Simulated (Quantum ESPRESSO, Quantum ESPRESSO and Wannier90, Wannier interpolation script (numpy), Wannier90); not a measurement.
# Fe: cost and accuracy of the Hall conductivities

Aim: repeat the whole chain for Fe with tighter settings, and see what each step buys.

Program: Quantum ESPRESSO and Wannier90. Level of theory: PBE, plane waves, spinors with spin–orbit coupling; Wannier interpolation. Results are calculated unless marked as measured.

**What experiment says.** Anomalous Hall conductivity: 1032 S/cm (counted along the magnetisation); bulk iron, as quoted in X. Wang, D. Vanderbilt, J. R. Yates and I. Souza, arXiv:0708.0858 (2007), Table II.

## 1. Starting point

The structure is cubic, space group Im-3m (No. 229). Conventional cell: a = 2.840 Å, b = 2.840 Å, c = 2.840 Å, α = 90.00°, β = 90.00°, γ = 90.00°. Nearest to Fe lie 8 Fe at 2.46 Å.

Coordinates:

```cif
data_structure
_symmetry_space_group_name_H-M 'P 1'
_symmetry_Int_Tables_number 1
_cell_length_a 2.4598
_cell_length_b 2.4598
_cell_length_c 2.4598
_cell_angle_alpha 109.471
_cell_angle_beta 109.471
_cell_angle_gamma 109.471
_cell_volume 11.46
loop_
_atom_site_label
_atom_site_type_symbol
_atom_site_fract_x
_atom_site_fract_y
_atom_site_fract_z
_atom_site_occupancy
Fe1 Fe 0.00000 0.00000 0.00000 1
```

The cell is taken from the Crystallography Open Database. 

## 2. Self-consistent run, Quantum ESPRESSO

Without spin–orbit coupling the anomalous Hall conductivity of a collinear magnet vanishes, so the run uses two-component states. It also sets the energy scale for the windows of the Wannier step. With the coupling on, the direction of the moments lowers the symmetry and decides which components may be finite.

Starting order: parallel moments, majority spin along (0.00, 0.00, 1.00).

The input, scf.in:

```
&control
  calculation = 'scf', prefix = 'w', outdir = './tmp', pseudo_dir = './pseudo'
/
&system
  ibrav = 0, nat = 1, ntyp = 1
  ecutwfc = 68
  occupations = 'smearing', smearing = 'fd', degauss = 0.003675
  nbnd = 29
  noncolin = .true., lspinorb = .true.
  starting_magnetization(1) = 0.262, angle1(1) = 0.0000, angle2(1) = 0.0000
/
&electrons
  conv_thr = 1e-09, mixing_beta = 0.4, mixing_mode = 'plain', electron_maxstep = 100
/
CELL_PARAMETERS angstrom
 -1.42016333 1.42016333 1.42016333
 1.42016333 -1.42016333 1.42016333
 1.42016333 1.42016333 -1.42016333
ATOMIC_SPECIES
 Fe 1.0 Fe.upf
ATOMIC_POSITIONS crystal
 Fe 0.00000000 0.00000000 0.00000000
K_POINTS automatic
 8 8 8 0 0 0
```

On the command line:

```bash
$ OMP_NUM_THREADS=1 mpirun -n 8 pw.x -nk 8 -in scf.in > scf.out
```

Output:

```text
[excerpt: banner, timings and solver notes left out]
Program PWSCF v.7.5 starts
     bravais-lattice index     =            0
     lattice parameter (alat)  =       4.6483  a.u.
     unit-cell volume          =      77.3164 (a.u.)^3
     number of atoms/cell      =            1
     number of atomic types    =            1
     number of electrons       =        16.00
     number of Kohn-Sham states=           29
[...]
Called by *egterg:
     Called by h_psi:
                                        0.00s GPU  (     361 calls)
     General routines
     Parallel routines
=------------------------------------------------------------------------------=
   JOB DONE.
=------------------------------------------------------------------------------=
=------------------------------------------------------------------------------=
   JOB DONE.
=------------------------------------------------------------------------------=
[key lines of the parts left out:]
total magnetization       =    -0.00    -0.00     2.36 Bohr mag/cell
!    total energy              =    -250.61299302 Ry
the Fermi energy is    18.3420 ev
convergence has been achieved in  12 iterations
```

The job ended after 6.1 s (8 MPI ranks of Arm Neoverse V2, shared host).

Read from the output:

- Fermi energy: 18.34 eV
- magnetization: 0, 0, 2.36 μB
- absolute magnetization: 2.52 μB

The run ends ferromagnetic, in the typed pattern.

## 3. States on the Wannier mesh

This interface needs every point of a uniform mesh, without symmetry, and many empty states for the outer window.

The input, nscf.in:

```
&control
  calculation = 'nscf', prefix = 'w', outdir = './tmp', pseudo_dir = './pseudo', verbosity = 'low'
/
&system
  ibrav = 0, nat = 1, ntyp = 1
  ecutwfc = 68
  occupations = 'smearing', smearing = 'fd', degauss = 0.003675
  nbnd = 46
  noncolin = .true., lspinorb = .true.
  starting_magnetization(1) = 0.262, angle1(1) = 0.0000, angle2(1) = 0.0000
  nosym = .true., noinv = .true.
/
&electrons
  conv_thr = 1e-09, mixing_beta = 0.4, mixing_mode = 'plain', electron_maxstep = 100, diago_full_acc = .true.
/
CELL_PARAMETERS angstrom
 -1.42016333 1.42016333 1.42016333
 1.42016333 -1.42016333 1.42016333
 1.42016333 1.42016333 -1.42016333
ATOMIC_SPECIES
 Fe 1.0 Fe.upf
ATOMIC_POSITIONS crystal
 Fe 0.00000000 0.00000000 0.00000000
K_POINTS crystal
216
 0.0000000000 0.0000000000 0.0000000000 0.00462963
 0.0000000000 0.0000000000 0.1666666667 0.00462963
 0.0000000000 0.0000000000 0.3333333333 0.00462963
 ... (the rest of the uniform mesh)
```

On the command line:

```bash
$ OMP_NUM_THREADS=1 mpirun -n 8 pw.x -nk 8 -in nscf.in > nscf.out
```

Output:

```text
[excerpt: banner, timings and solver notes left out]
[banner, memory and clock lines left out]
     bravais-lattice index     =            0
     lattice parameter (alat)  =       4.6483  a.u.
     unit-cell volume          =      77.3164 (a.u.)^3
     number of atoms/cell      =            1
     number of atomic types    =            1
     number of electrons       =        16.00
     number of Kohn-Sham states=           46
     kinetic-energy cutoff     =      68.0000  Ry
     charge density cutoff     =     272.0000  Ry
[...]
new r_m :   0.4125 (alat units)  1.9174 (a.u.) for type    1
     The potential is recalculated from file :
     ./tmp/w.save/charge-density
     Starting wfcs are   20 randomized atomic wfcs +   26 random wfcs
     Band Structure Calculation
     End of band structure calculation
     Number of k-points >= 100: set verbosity='high' to print the bands.
     the Fermi energy is    18.3634 ev
     (compare with:    18.3420 eV, computed in scf)
     XML data file, pseudopotentials, collected wavefunctions
                                        0.00s GPU  (     694 calls)
                                        0.00s GPU  (     694 calls)
```

The job ended after 16 s (8 MPI ranks; 2.1 min of CPU time).

## 4. The interface to Wannier90

Overlaps between neighbouring points give spreads and the position operator; the spin matrices serve the spin current.

The input, pw2wan.in:

```
&inputpp
  outdir = './tmp', prefix = 'w', seedname = 'w'
  write_mmn = .true., write_amn = .true., write_spn = .true., spn_formatted = .true., write_uHu = .true.
/
```

On the command line:

```bash
$ OMP_NUM_THREADS=1 mpirun -n 8 pw2wannier90.x -in pw2wan.in > pw2wannier90.out
```

Output:

```text
[excerpt: banner, timings and solver notes left out]
[banner, memory and clock lines left out]
     Reading nscf_save data
     ./tmp/w.save/
     IMPORTANT: XC functional enforced from input :
     Exchange-correlation= PBE
                           (   1   4   3   4   0   0   0)
     Any further DFT definition will be discarded
     Please, verify this is what you really want
     Reading collected, re-writing distributed wavefunctions
      Spin CASE ( non-collinear )
  Wannier mode is: standalone
  -----------------
  *** Reading nnkp
  -----------------
[...]
0.000000    0.000000    0.000000  0  1  1    1.000000
    0.000000    0.000000    0.000000  1  1  1    1.000000
[... cut ...]
  ---------------
  Number of local k points =      216
  MMN calculated
  ------------------
  *** Compute  Spin
  ------------------
  Number of local k points =      216
  SPIN calculated
  ----------------
  *** Compute Orb
  ----------------
  *** Compute  uHu
  Number of local k points =      216
  uHu calculated
  *** SHC terms are not computed
  ----------------
  *** Write bands
  ----------------
  *** Plot info is not printed
  *** Parity info is not printed
  ------------
  *** Stop pp
  ------------
     Internal routines:
     Internal routines:
```

Wall time 27 s (8 MPI ranks); 3.6 min of CPU time.

## 5. Wannier90

Wannier90 first disentangles the subspace, then fixes the gauge.

The input, w.win:

```
num_wann = 18
num_bands = 38
exclude_bands = 1-8
dis_win_max = 69.5
dis_froz_max = 20.34
dis_num_iter = 200
dis_conv_tol = 1e-7
dis_mix_ratio = 0.8
num_iter = 200
conv_tol = 1e-6
conv_window = 4
num_print_cycles = 50
guiding_centres = true
spinors = true
spn_formatted = true
write_u_matrices = true
begin projections
f=0.000000,0.000000,0.000000:s;p;d
end projections
begin unit_cell_cart
ang
 -1.42016333 1.42016333 1.42016333
 1.42016333 -1.42016333 1.42016333
 1.42016333 1.42016333 -1.42016333
end unit_cell_cart
begin atoms_frac
Fe 0.00000000 0.00000000 0.00000000
end atoms_frac
mp_grid = 6 6 6
begin kpoints
 0.0000000000 0.0000000000 0.0000000000
 0.0000000000 0.0000000000 0.1666666667
 0.0000000000 0.0000000000 0.3333333333
 ... (the rest of the uniform mesh)
end kpoints
```

On the command line:

```bash
$ OMP_NUM_THREADS=1 mpirun -n 8 wannier90.x w > wannier90.out
```

Output:

```text
[excerpt: banners, tables of k-points and intermediate centres left out]
                                    SYSTEM
                                    ------
                              Lattice Vectors (Ang)
                    a_1    -1.420163   1.420163   1.420163
                    a_2     1.420163  -1.420163   1.420163
                    a_3     1.420163   1.420163  -1.420163
                   Unit Cell Volume:      11.45710  (Ang^3)
                        Reciprocal-Space Vectors (Ang^-1)
                    b_1     0.000000   2.212135   2.212135
[...]
 All done: wannier90 exiting
```

This step gave:

```
gauge-invariant spread : 9.736 Å²
diagonal spread        : 3.80e-6 Å²
off-diagonal spread    : 6.154 Å²
total spread           : 15.89 Å²
```

Interpolated by postw90 (geninterp) along a path through the zone, the model misses the run's bands near the Fermi energy by 14 meV r.m.s. (68 meV at most).

## 6. Berry-phase sums

Now the model is summed over the zone. Several meshes show the convergence; the finer ones use the symmetry of the state to skip equivalent points.

A script takes Wannier90's subspace and gauge as they are, with no iterations of its own, and reads the exact spin matrices. Pairs of states closer than 0.02 eV are damped in the spin and orbital sums (the key broadening serves the optics alone). Meshes are rounded to multiples of the Wannier mesh, and the results are averaged over the point group, which imposes its zeros and equalities. Vectors are given as (σ_yz, σ_zx, σ_xy). The axis is that of the majority spin, which the programs print as a positive magnetization (up less down electrons); the magnetic moment of electrons points against their spin, so papers that count along it give the other sign.

The input, berry.in:

```
seed = w
model = wannier90
reduce_mesh = true
fermi_energy = 18.34202
temperature = 300
threads = 8
electrons = 8
moments = -0.000 -0.000 2.433
meshes = 48 48 48  102 102 102  156 156 156
outer_window = 9.76 69.5
frozen_window = 9.76 20.34
broadening = 0.1
plane = -0.0 -0.5 -0.5  0 1 0  0 0 1
plane_points = 61
node_window = 0.2
node_mesh = 14
```

On the command line:

```bash
$ python berry.py berry.in
```

Output:

```text
Wannier interpolation of Berry-phase quantities

 bands 38, functions 18, k-points 216 (6 6 6), neighbours 12
 states in the outer window: 30 to 37; frozen: 7 to 12
 subspace: Omega_I = 9.7357 A^2 [...]; least singular value of the projections 2.34e-01; [...]; share on the trial orbitals 0.9867
 total spread 15.8896 A^2
   n      centre (A)                     spread (A^2)
   1    0.0000    0.0000    0.0000     1.2510
   2    0.0000    0.0000    0.0000     1.2773
   3    0.0000    0.0000    0.0000     1.3790
   4    0.0000    0.0000    0.0000     1.4306
   5    0.0000    0.0000    0.0000     1.3790
   6    0.0000    0.0000    0.0000     1.4306
[...]
sums are averaged over 16 operations of the point group (8 with time reversal)
 Fermi level of the model for 8 electrons at 300 K: 18.3211 eV (-21 meV from the typed one)
 model ready after 5 s

 anomalous Hall conductivity at the Fermi level (S/cm)
   mesh            T = 0: yz          zx          xy    |  T: yz          zx          xy       seconds   points summed
   48   48   48          0.0         0.0      -794.9  |         0.0         0.0      -787.3       7.1    110592
  102  102  102          0.0         0.0      -830.3  |         0.0         0.0      -861.2       5.7     87480
  156  156  156          0.0         0.0      -740.1  |         0.0         0.0      -799.1      18.1    287280
 mesh 48 48 48: spin Hall z:xy x:yz y:zx      37.9     687.7     715.5; orbital    1844.8    1864.3    1854.0; Nernst   0.000   0.000  -1.326
 mesh 102 102 102: spin Hall z:xy x:yz y:zx      66.3     741.4     758.3; orbital    1867.0    1875.1    1873.6; Nernst   0.000   0.000  -1.104
 mesh 156 156 156: spin Hall z:xy x:yz y:zx      46.2     684.5     700.7; orbital    1866.2    1887.4    1878.0; Nernst   0.000   0.000  -1.477
 largest part removed by the averaging on the shifted mesh 48 48 48 (noise of model and mesh): ahc 4, shc 92, ohc 7

 at the Fermi level, T = 300 K: states below 8.000, density of states 1.131 /eV a cell
 anomalous Nernst conductivity yz zx xy (A/(m K)):     0.000     0.000    -1.477
 plasma energies xx yy zz (eV):    6.489    6.489    6.462
 spin moment of the model (muB):    0.000    0.000    2.319
 orbital moment about the atoms (muB):   0.0000   0.0000   0.0579
 spin Hall conductivity ((hbar/e) S/cm); rows current, columns field
   x         0.0        0.0        0.0
             0.0        0.0      684.5
             0.0     -700.7        0.0
   y         0.0        0.0     -684.5
             0.0        0.0        0.0
           700.7        0.0        0.0
   z         0.0       46.2        0.0
           -46.2        0.0        0.0
             0.0        0.0        0.0
 orbital (atom-centred) Hall conductivity ((hbar/e) S/cm); rows current, columns field
   x         0.0        0.0        0.0
             0.0        0.0     1887.4
             0.0    -1878.0        0.0
   y         0.0        0.0    -1887.4
             0.0        0.0        0.0
          1878.0        0.0        0.0
   z         0.0     1866.2        0.0
         -1866.2        0.0        0.0
             0.0        0.0        0.0
[...]
curvature map on 61 x 61 points: largest |Omega| x y z (A^2)      104.0      104.0       89.3

 touching points of neighbouring bands within 0.2 eV: 21 found (2 s; the search isn't exhaustive)
    k (fractional)              lower band  E-EF (eV)  Chern number
  -0.2385   0.2385  -0.4649        7       0.111 line or unresolved
   0.2385  -0.2385  -0.4649        7       0.111 line or unresolved
  -0.2196   0.2196  -0.4175        7      -0.057 line or unresolved
   0.2196  -0.2196  -0.4175        7      -0.057 line or unresolved
  -0.1566   0.1566   0.1753        8      -0.034 line or unresolved
   0.1566  -0.1566   0.1753        8      -0.034 line or unresolved
   0.1506  -0.1506  -0.1662        8      -0.038 line or unresolved
  -0.1506   0.1506  -0.1662        8      -0.038 line or unresolved
   0.2426  -0.2426  -0.4973        7       0.151 line or unresolved
  -0.2426   0.2426  -0.4973        7       0.151 line or unresolved
  -0.0788   0.0788   0.0811        8      -0.032 line or unresolved
   0.0881  -0.0881   0.0937        8      -0.037 line or unresolved
  -0.0881   0.0881   0.0937        8      -0.037 line or unresolved
  -0.0779   0.0779  -0.0784        8      -0.031 line or unresolved
   0.0779  -0.0779  -0.0784        8      -0.031 line or unresolved
   0.0372   0.0372  -0.0372        9       0.015       -1
  -0.4735  -0.4735   0.4735        6      -0.001       +1
  -0.0781   0.0781   0.0780        8      -0.031 line or unresolved
   0.4167  -0.4167  -0.2191        7      -0.061 line or unresolved
  -0.4167   0.4167  -0.2191        7      -0.061 line or unresolved
  -0.0372  -0.0372   0.0372        9       0.015       +1

 done after 39 s
```

Wall time 39 s (8 threads); peak memory 0.33 GiB; 4.5 min of CPU time.

Counting electrons on the dense mesh moves the Fermi energy by -21 meV from the typed one; the mesh and smearing of the self-consistent run and the miss of the model all enter. All sums of the script use the moved value.

The model follows the run's bands within 1.5 eV of the Fermi energy to 14 meV r.m.s. and 68 meV at worst, inside the 50 and 400 meV that were set as limits.

On the meshes from coarse to fine the Hall conductivity along the spin axis at 300 K reads -787, -861 and -799 S/cm. The last step changes it by about 8 %.

On the meshes from coarse to fine the spin Hall component z:xy at 300 K reads 38, 66 and 46 (hbar/e) S/cm. The last step changes it by about 44 %, so the sum is not converged.

T = 300 K, mesh [156, 156, 156]. Anomalous Hall conductivity, xy against shift of the Fermi energy, zero at the neutral filling:

shift of the Fermi energy (eV), anomalous Hall conductivity, xy (S/cm) and a bar from the least value:
```
    -1.50        398 #############################
    -1.40        473 ##############################
    -1.35        292 ###########################
    -1.25       -440 ################
    -1.20       -853 ##########
    -1.10      -1169 #####
    -1.00      -1536 
    -0.95      -1123 ######
    -0.85        396 #############################
    -0.75        335 ############################
    -0.70        315 ############################
    -0.60        340 ############################
    -0.55        105 ########################
    -0.45       -218 ####################
    -0.35       -349 ##################
    -0.30       -389 #################
    -0.20       -516 ###############
    -0.10       -768 ###########
    -0.05       -864 ##########
     0.00       -799 ###########
     0.05       -687 #############
     0.10       -667 #############
     0.20       -689 #############
     0.30       -450 ################
     0.35       -413 #################
     0.45       -386 #################
     0.55       -382 #################
     0.60       -382 #################
     0.70       -375 #################
     0.75       -367 #################
     0.85       -355 ##################
     0.95       -360 ##################
     1.00       -344 ##################
     1.10       -330 ##################
     1.20       -355 ##################
     1.25       -366 #################
     1.35       -393 #################
     1.40       -414 #################
     1.50       -451 ################
```

T = 300 K, mesh [156, 156, 156]. Spin Hall conductivity, z:xy against shift of the Fermi energy, zero at the neutral filling:

shift of the Fermi energy (eV), spin Hall conductivity, z:xy ((hbar/e) S/cm) and a bar from the least value:
```
    -1.50       -146 #####
    -1.40       -225 ###
    -1.30       -331 
    -1.20       -127 ######
    -1.10         40 ###########
    -1.00        689 ##############################
    -0.90        598 ###########################
    -0.80         30 ###########
    -0.65        -43 ########
    -0.55        -30 #########
    -0.45         59 ###########
    -0.35        114 #############
    -0.25        153 ##############
    -0.15        144 ##############
    -0.05         77 ############
     0.00         46 ###########
     0.05         25 ##########
     0.15         17 ##########
     0.25        -45 ########
     0.35        -84 #######
     0.45        -88 #######
     0.55        -90 #######
     0.65        -91 #######
     0.80        -85 #######
     0.90        -77 #######
     1.00        -65 ########
     1.10        -50 ########
     1.20        -37 #########
     1.30        -22 #########
     1.40         -4 ##########
     1.50         17 ##########
```

(Part 1 of 3 ends here.)

[Logs and program files are shortened in this print: banners, set-up blocks, solver, clock and traceback lines can be left out without a mark of their own.]

[Logs are printed without paths, hosts, clocks, repeated set-up lines and the standing remarks that a program may print on its own settings, such as how far it seeks lower states.]

[Hosts, paths, dates, database ids (printed as entryN), source tags and the programs' standing remarks are cut or masked in the printed files.]

[Where a cell is said to come from a database of computed structures, the database is the Materials Project.]

[Lattice constants of own cells that a recipe calls measured were typed without a cited source.]
